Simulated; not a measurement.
# Tuning the hybrid under G0W0: CsHS (I4/m)

Aim: G0W0 for CsHS (I4/m) as the exact-exchange fraction of the start is raised.

Method: G0W0 on a series of starts, plane waves, PAW.

Most raw output is cut from this account.

In doubt: masses and optical values from hybrid runs of this build are listed as unsure, which bears on the screening that GW takes from such a start.

## 1. Starting point

Symmetry: I4/m, No. 87, tetragonal system. The conventional cell has a = 8.310 Å, b = 8.310 Å, c = 9.163 Å, α = 90.00°, β = 90.00°, γ = 90.00°. Nearest to Cs lie 4 H at 3.22 Å and 8 S at 3.69 to 3.76 Å. Nearest to Cs lie 4 H at 3.25 Å and 8 S at 3.68 to 3.78 Å. Nearest to H lie 2 S at 1.35 to 2.73 Å and 2 H at 3.02 Å and 4 Cs at 3.22 to 3.25 Å. Nearest to S lie 2 H at 1.35 to 2.73 Å and 8 Cs at 3.68 to 3.78 Å. Farther neighbours and most contacts between anions are not listed.

The cell and positions are those that the Materials Project relaxed with its own functionals (PBE, PBE+U or r2SCAN), kept fixed. Spin-orbit coupling is left out unless a step names it.

## 2. Start PBE

G0W0 replaces the xc potential by the self-energy, built once from these orbitals. Only a window of levels is corrected, while the sums run over the empty bands that the input names. This step takes PAW set soft_1 files.

This step: G0W0 on PBE, plane waves, PAW; PAW set soft_1.

Contents of input.yaml:

```yaml
crystal:
  lattice:
    - [-4.154961405, 4.154961405, 4.58144418]
    - [4.154961405, -4.154961405, 4.58144418]
    - [4.154961405, 4.154961405, -4.58144418]
  atoms:
    - { symbol: Cs, position: [0.25, 0.75, 0.5] }
    - { symbol: Cs, position: [0.26720894, 0.26720894, 0.0] }
    - { symbol: Cs, position: [0.73279106, 0.73279106, 0.0] }
    - { symbol: Cs, position: [0.75, 0.25, 0.5] }
    - { symbol: H, position: [0.08607895, 0.24183836, 0.3279173] }
    - { symbol: H, position: [0.24183836, 0.91392105, 0.15575941] }
    - { symbol: H, position: [0.75816164, 0.08607895, 0.84424059] }
    - { symbol: H, position: [0.91392105, 0.75816164, 0.6720827] }
    - { symbol: S, position: [0.24180129, 0.7513229, 0.99312419] }
    - { symbol: S, position: [0.2486771, 0.24180129, 0.49047839] }
    - { symbol: S, position: [0.7513229, 0.75819871, 0.50952161] }
    - { symbol: S, position: [0.75819871, 0.2486771, 0.00687581] }
kpoints:
  mp_grid: { grid: [2, 2, 2] }
hamiltonian:
  xc: pbe
  pseudopotentials: { kind: paw, paw: { folder: soft_1 } }
scf:
  occupations: { method: fixed }
gw:
  n_empty_bands: 1064
  ecut_chi: 130.0
  qp_bands: [v4, c4]
  qp_kpoints: band_edges
  screening: { model: contour_deformation }
```

On the command line:

```bash
> dft run input.yaml --threads 2 --pin off --max-ram 92160MiB --backend cuda --events-out ev --progress --plain --runs-dir out --devices 1 --max-vram 13GiB
```

Elapsed: 39 s, on 1 × NVIDIA H100 80GB HBM3 (shared by 6 runs) with 2 threads of AMD EPYC 7R13 (Zen 3), shared host; peak memory 2.3 GiB.

Numbers from this step:

| Property | Result |
| --- | --- |
| bands summed | 1096 |
| RPA ε∞ on this mesh (eigenvalues) | 3.279, 3.385, 3.385 |
| plane waves in the screening matrix | 1041 |
| q-points in the mesh | 8 |
| G0W0 gap on the mesh | 5.440 eV |
| k of the valence top | 0, 0, 0 |
| k of the conduction bottom | 0, 0, 0 |
| starting gap on the mesh | 3.496 eV |
| Z at the valence top | 0.7626 |
| Z at the conduction bottom | 0.8220 |
| least direct G0W0 gap on the computed points | 5.440 eV |

The gap on the mesh goes from 3.50 eV to 5.44 eV, a correction of +1.94 eV, though a band edge has moved to another state.

## 3. Start PBE with 30 % exact exchange

The share of exact exchange in the start is moved, to follow start and result together. These starts are built on PBE, whatever the semilocal base run was.

This step: G0W0 on PBE with a share 0.3 of exact exchange, plane waves, PAW; PAW set soft_1.

Changes to input.yaml since step 2:

```diff
@@ -21,3 +21,3 @@
 hamiltonian:
-  xc: pbe
+  xc: { exchange: pbe, correlation: pbe, exx: { coeff: 0.3 } }
   pseudopotentials: { kind: paw, paw: { folder: soft_1 } }
```

The job ended after 90 s (1 × NVIDIA H100 80GB HBM3 (shared by 6 runs) with 2 threads; peak memory 2.6 GiB).

Numbers from this step:

- bands summed: 1096
- RPA ε∞ on this mesh (eigenvalues): 2.591, 2.641, 2.641
- plane waves in the screening matrix: 1041
- q-points in the mesh: 8
- G0W0 gap on the mesh: 6.392 eV
- k of the valence top: 0, 0, 0
- k of the conduction bottom: 0, 0, 0
- starting gap on the mesh: 5.700 eV
- Z at the valence top: 0.8179
- Z at the conduction bottom: 0.8632
- least direct G0W0 gap on the computed points: 6.392 eV

Against the run with 2×2×2 mesh, 1064 empty bands, screening to 130 eV, PAW set soft_1 files on PBE, the gap moves by +0.95 eV, while the start moved by +2.20 eV.

## 4. Start PBE with 35 % exact exchange

This step: G0W0 on PBE with a share 0.35 of exact exchange, plane waves, PAW; PAW set soft_1.

Changes to input.yaml since step 3:

```diff
@@ -21,3 +21,3 @@
 hamiltonian:
-  xc: { exchange: pbe, correlation: pbe, exx: { coeff: 0.3 } }
+  xc: { exchange: pbe, correlation: pbe, exx: { coeff: 0.35 } }
   pseudopotentials: { kind: paw, paw: { folder: soft_1 } }
```

Run time: 86 s. Hardware: 1 × NVIDIA H100 80GB HBM3 (shared by 6 runs) with 2 threads; peak memory 2.4 GiB; 1.7 min of CPU time.

Numbers from this step:

- bands summed: 1096
- RPA ε∞ on this mesh (eigenvalues): 2.516, 2.562, 2.562
- plane waves in the screening matrix: 1041
- G0W0 gap on the mesh: 6.522 eV
- k of the valence top: 0, 0, 0
- k of the conduction bottom: 0, 0, 0
- starting gap on the mesh: 6.073 eV
- least direct G0W0 gap on the computed points: 6.522 eV

Against the run with 2×2×2 mesh, 1064 empty bands, screening to 130 eV, PAW set soft_1 files on PBE with 30 % exact exchange, the gap moves by +0.13 eV, while the start moved by +0.37 eV.

## 5. Start PBE with 50 % exact exchange

This step: G0W0 on PBE with a share 0.5 of exact exchange, plane waves, PAW; PAW set soft_1.

Changes to input.yaml since step 4:

```diff
@@ -21,3 +21,3 @@
 hamiltonian:
-  xc: { exchange: pbe, correlation: pbe, exx: { coeff: 0.35 } }
+  xc: { exchange: pbe, correlation: pbe, exx: { coeff: 0.5 } }
   pseudopotentials: { kind: paw, paw: { folder: soft_1 } }
```

The job ended after 92 s (1 × NVIDIA H100 80GB HBM3 (shared by 6 runs) with 2 threads; peak memory 2.4 GiB).

This step gave:

```yaml
bands_summed: 1096
rpa_eps_infinity_on_this_mesh_eigenvalues: 2.329, 2.365, 2.365
plane_waves_in_the_screening_matrix: 1041
g0w0_gap_on_the_mesh: 6.866 eV
k_of_the_valence_top: 0, 0, 0
k_of_the_conduction_bottom: 0, 0, 0
starting_gap_on_the_mesh: 7.198 eV
least_direct_g0w0_gap_on_the_computed_points: 6.866 eV
```

Against the run with 2×2×2 mesh, 1064 empty bands, screening to 130 eV, PAW set soft_1 files on PBE with 35 % exact exchange, the gap moves by +0.34 eV, while the start moved by +1.13 eV.

## 6. Start PBE with 75 % exact exchange

This step: G0W0 on PBE with a share 0.75 of exact exchange, plane waves, PAW; PAW set soft_1.

Changes to input.yaml since step 5:

```diff
@@ -21,3 +21,3 @@
 hamiltonian:
-  xc: { exchange: pbe, correlation: pbe, exx: { coeff: 0.5 } }
+  xc: { exchange: pbe, correlation: pbe, exx: { coeff: 0.75 } }
   pseudopotentials: { kind: paw, paw: { folder: soft_1 } }
```

Elapsed: 91 s, on 1 × NVIDIA H100 80GB HBM3 (shared by 6 runs) with 2 threads; peak memory 2.3 GiB; 1.7 min of CPU time.

Numbers from this step:

```yaml
bands_summed: 1096
rpa_eps_infinity_on_this_mesh_eigenvalues: 2.106, 2.130, 2.130
plane_waves_in_the_screening_matrix: 1041
g0w0_gap_on_the_mesh: 7.349 eV
k_of_the_valence_top: 0, 0, 0
k_of_the_conduction_bottom: 0, 0, 0
starting_gap_on_the_mesh: 9.094 eV
least_direct_g0w0_gap_on_the_computed_points: 7.349 eV
```

Against the run with 2×2×2 mesh, 1064 empty bands, screening to 130 eV, PAW set soft_1 files on PBE with 50 % exact exchange, the gap moves by +0.48 eV, while the start moved by +1.90 eV.

## 7. Start PBE with 90 % exact exchange

This step: G0W0 on PBE with a share 0.9 of exact exchange, plane waves, PAW; PAW set soft_1.

Changes to input.yaml since step 6:

```diff
@@ -21,3 +21,3 @@
 hamiltonian:
-  xc: { exchange: pbe, correlation: pbe, exx: { coeff: 0.75 } }
+  xc: { exchange: pbe, correlation: pbe, exx: { coeff: 0.9 } }
   pseudopotentials: { kind: paw, paw: { folder: soft_1 } }
```

Wall time 99 s (1 × NVIDIA H100 80GB HBM3 (shared by 6 runs) with 2 threads); peak memory 2.3 GiB; 2 min of CPU time.

Numbers from this step:

| Quantity | Value |
| --- | --- |
| bands summed | 1096 |
| RPA ε∞ on this mesh (eigenvalues) | 2.005, 2.026, 2.026 |
| plane waves in the screening matrix | 1041 |
| G0W0 gap on the mesh | 7.597 eV |
| k of the valence top | 0, 0, 0 |
| k of the conduction bottom | 0, 0, 0 |
| starting gap on the mesh | 10.24 eV |
| least direct G0W0 gap on the computed points | 7.597 eV |

Against the run with 2×2×2 mesh, 1064 empty bands, screening to 130 eV, PAW set soft_1 files on PBE with 75 % exact exchange, the gap moves by +0.25 eV, while the start moved by +1.15 eV.

## 8. Start Hartree-Fock

This step: G0W0 on Hartree-Fock, plane waves, PAW; PAW set soft_1.

Changes to input.yaml since step 7:

```diff
@@ -21,3 +21,3 @@
 hamiltonian:
-  xc: { exchange: pbe, correlation: pbe, exx: { coeff: 0.9 } }
+  xc: hf
   pseudopotentials: { kind: paw, paw: { folder: soft_1 } }
```

Elapsed: 1.7 min, on 1 × NVIDIA H100 80GB HBM3 (shared by 6 runs) with 2 threads; peak memory 2.3 GiB; 2.1 min of CPU time.

This step gave:

| Property | Result |
| --- | --- |
| bands summed | 1096 |
| RPA ε∞ on this mesh (eigenvalues) | 1.940, 1.958, 1.958 |
| plane waves in the screening matrix | 1041 |
| G0W0 gap on the mesh | 7.722 eV |
| k of the valence top | 0, 0, 0 |
| k of the conduction bottom | 0, 0, 0 |
| starting gap on the mesh | 11.07 eV |
| least direct G0W0 gap on the computed points | 7.722 eV |

Against the run with 2×2×2 mesh, 1064 empty bands, screening to 130 eV, PAW set soft_1 files on PBE with 90 % exact exchange, the gap moves by +0.13 eV, while the start moved by +0.83 eV.

## 9. The series

All with 2×2×2 mesh, 1064 empty bands, screening to 130 eV, PAW set soft_1 files. The hybrids mix exact exchange into PBE; the row at zero is PBE, and that at one is Hartree-Fock, without correlation. Times are wall times on 1 × NVIDIA H100 80GB HBM3 (shared by 6 runs) with 2 threads of AMD EPYC 7R13 (Zen 3), shared host, good to a factor of about two.

```csv
exact-exchange fraction,starting gap (eV),G0W0 gap (eV),shift (eV),mean RPA ε∞,time
0,3.50,5.44,+1.94,3.35,39 s
0.3,5.70,6.39,+0.69,2.62,90 s
0.35,6.07,6.52,+0.45,2.55,86 s
0.5,7.20,6.87,−0.33,2.35,92 s
0.75,9.09,7.35,−1.75,2.12,91 s
0.9,10.24,7.60,−2.64,2.02,99 s
1,11.07,7.72,−3.35,1.95,1.7 min
```

The parts of the quasiparticle energy at the two band edges (eV; QP = start + Σx + Σc − Vxc):

```csv
run,edge,start,Σx,Σc,Vxc,Z,QP
PBE,valence top,3.61,-17.63,2.16,-14.15,0.76,2.28
PBE,conduction bottom,7.17,-5.42,-3.60,-9.57,0.82,7.72
Hartree-Fock,valence top,0.14,-17.66,1.08,-17.61,0.89,1.17
Hartree-Fock,conduction bottom,11.21,-4.17,-2.35,-4.20,0.92,8.89
```

For a hybrid start, Vxc holds its share of exact exchange. Where G0W0 reorders the edges (PBE), the two states listed lie further apart at the start than the starting gap.

## 10. Results

```yaml
pbe: start 3.50 eV, G0W0 5.44 eV
pbe_with_30_exact_exchange: start 5.70 eV, G0W0 6.39 eV
pbe_with_35_exact_exchange: start 6.07 eV, G0W0 6.52 eV
pbe_with_50_exact_exchange: start 7.20 eV, G0W0 6.87 eV
pbe_with_75_exact_exchange: start 9.09 eV, G0W0 7.35 eV
pbe_with_90_exact_exchange: start 10.24 eV, G0W0 7.60 eV
hartree_fock: start 11.07 eV, G0W0 7.72 eV
known_limits: not at the basis limit; no spin-orbit coupling; coarse k mesh
```

What this shows: From 0 to 1 the starting gap changes by +7.58 eV and the G0W0 gap by +2.28 eV, while the mean ε∞ goes from 3.35 to 1.95. The correction changes sign near 0.44, where start and G0W0 agree at about 6.72 eV; one over ε∞ there is 0.41. Bands and cutoff are finite, so the gap is not at the basis limit. The miss can reach some tenths of an eV and take either sign; the mesh is an error of its own. The 2×2×2 mesh is coarse for this cell (its supercell is 15 Å along the shortest edge). The RPA ε∞ on it, from the PBE start, is 3.28 and 3.39; such meshes misread the long-range screening, most where the gap is narrow. The program warns that the mesh is coarse for exact exchange, which bears on the hybrid start's gap. The many-body steps are scalar-relativistic: spin-orbit coupling is not in them.

[Paths, hosts, dates, memory and timing lines, banners, echoed tables and standing remarks are left out of the program output.]

[Logs are printed without paths, hosts, clocks, repeated set-up lines and the standing remarks that a program may print on its own settings, such as how far it seeks lower states.]

[Runs of the session that timed out or met a known fault of the program may be left out.]

[Cells called generated may have been cut or substituted from an entry of the Crystallography Open Database or the Materials Project.]

[Hosts, paths, dates, database ids (printed as entryN), source tags and the programs' standing remarks are cut or masked in the printed files.]
